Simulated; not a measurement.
## Magnetic state of hypothetical Gd2AsSe2 from several starts: cost of one run

PBE with U = 4.8 eV on Gd f; plane-wave spin-polarised DFT, collinear, default PAW files, relaxation of atoms and cell. The cell holds 5 atoms.

File input.yaml:

```yaml
crystal:
  lattice:
    - [-1.987191, 1.987191, 6.923845]
    - [1.987191, -1.987191, 6.923845]
    - [1.987191, 1.987191, -6.923845]
  atoms:
    - { symbol: Gd, position: [0.66636983, 0.66636983, 0.0], spin: 7.0 }
    - { symbol: Gd, position: [0.33363017, 0.33363017, 0.0], spin: 7.0 }
    - { symbol: As, position: [0.0, 0.0, 0.0] }
    - { symbol: Se, position: [0.75, 0.25, 0.5] }
    - { symbol: Se, position: [0.25, 0.75, 0.5] }
magnetization:
  spin_polarized: true
kpoints:
  mp_grid: { grid: [6, 6, 6] }
hamiltonian:
  xc: pbe
  hubbard: { sites: [{ species: Gd, l: f, u_eff: 4.8 }] }
scf:
  occupations: { method: fermi_dirac, width: 0.02 }
  lower_state_search: "off"
relax:
  adjacent_minimum: "off"
  f_tol: 0.05
  max_steps: 40
  cell: { stress_tol: 0.5 }
```

Command:

```
dft run input.yaml --threads 2 --pin off --max-ram 5120MiB --backend cpu --events-out ev --progress --plain --runs-dir out
```

The cutoff in use is 420 eV. For reference, a run of the same kind (5 atoms, 102 k-points, 59 bands, 2,469 plane waves and two spins; 45 SCF cycles) took 5.6 min and 1.6 GiB on the same hardware.

Q: Estimate wall time and peak memory on 2 threads of Arm Neoverse V1, shared host.

Symmetry cuts the 6×6×6 mesh from 216 to 30 points. The run has 30 k-points, 59 bands, 2,469 plane waves and two spins. Taking the work of a cycle as k-points × spins × bands × plane waves, that is 0.29 times the reference, or 99 s at the reference's 45 cycles. The run needed 79 SCF cycles over 8 ionic steps, which makes it about 2.9 min. One copy of the wavefunctions takes 0.13 GiB at 16 bytes a coefficient, against 0.44 GiB in the reference; grids, projectors and work arrays come on top. Measured: about 2.5 min, with a peak of 0.8 GiB. The estimate holds within 25 %.

[Logs and program files are shortened in this print: banners, set-up blocks, solver, clock and traceback lines can be left out without a mark of their own.]

[Logs are printed without paths, hosts, clocks, repeated set-up lines and the standing remarks that a program may print on its own settings, such as how far it seeks lower states.]

[Hosts, paths, dates, database ids (printed as entryN), source tags and the programs' standing remarks are cut or masked in the printed files.]

[Where a cell is said to come from a database of computed structures, the database is the Materials Project.]
